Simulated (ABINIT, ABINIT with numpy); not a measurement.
```cif
data_pbo
_symmetry_space_group_name_H-M 'P4/nmm:1'
_symmetry_Int_Tables_number 129
_cell_length_a 3.9900
_cell_length_b 3.9900
_cell_length_c 5.0100
_cell_angle_alpha 90.000
_cell_angle_beta 90.000
_cell_angle_gamma 90.000
_cell_volume 79.76
loop_
_atom_site_label
_atom_site_type_symbol
_atom_site_symmetry_multiplicity
_atom_site_Wyckoff_symbol
_atom_site_fract_x
_atom_site_fract_y
_atom_site_fract_z
_atom_site_occupancy
Pb1 Pb 2 c 0.00000 0.50000 0.24000 1
O1 O 2 a 0.00000 0.00000 0.00000 1
_calc_subject 'Zero-point renormalisation of the gap of PbO (Litharge) by perturbation theory'
_calc_method 'DFT LDA, scalar-relativistic, plane waves, PseudoDojo norm-conserving pseudopotentials'
_calc_program 'ABINIT 10.8.3 and ABINIT with numpy post-processing'
_calc_settings_of_one_run 'cutoff 42 Ha, 18×18×12 k-mesh, fixed occupations, 3×3×2 q-mesh, fine mesh 18×18×12, 30 bands, sternheimer 1, zcut 0.01 eV, froehlich correction on'
_calc_cost '12 runs, 89 min in all on 8 MPI ranks of Arm Neoverse V1, shared host (the runs of this entry)'
_calc_notes 'The database entry behind the starting cell differs from later determinations by our own check (an axis about 0.4 % long against later determinations). The program’s warnings: nkpt*nsppol (385) is not a multiple of nproc spkpt (8)
. The last refinement of the mesh changed the shift by -18 meV, so the sum is not converged. Thermal expansion and anharmonic terms are left out, and cutoffs and meshes are modest. Spin–orbit coupling is left out, which can shift and split bands of the heavier elements.'
_calc_kohn_sham_gap '1.11 eV'
_calc_zero_point_shift_of_the_gap_3x3x2_wavevectors '-322 meV on the mass shell, -264 meV linearised'
_calc_zero_point_shift_of_the_gap_6x6x4_wavevectors '-229 meV on the mass shell, -160 meV linearised'
_calc_zero_point_shift_of_the_gap_9x9x6_wavevectors '-197 meV on the mass shell, -139 meV linearised'
_calc_zero_point_shift_of_the_gap_12x12x8_wavevectors '-101 meV on the mass shell, -56 meV linearised'
_calc_zero_point_shift_of_the_gap_18x18x12_wavevectors '-119 meV on the mass shell, -65 meV linearised'
_calc_shift_at_300_k_densest_mesh '-199 meV'
```

[Launcher and loader lines and one remark on files are left out of these logs.]

[Logs are printed without paths, hosts, clocks, repeated set-up lines and the standing remarks that a program may print on its own settings, such as how far it seeks lower states.]

[Hosts, paths, dates, database ids (printed as entryN), source tags and the programs' standing remarks are cut or masked in the printed files.]
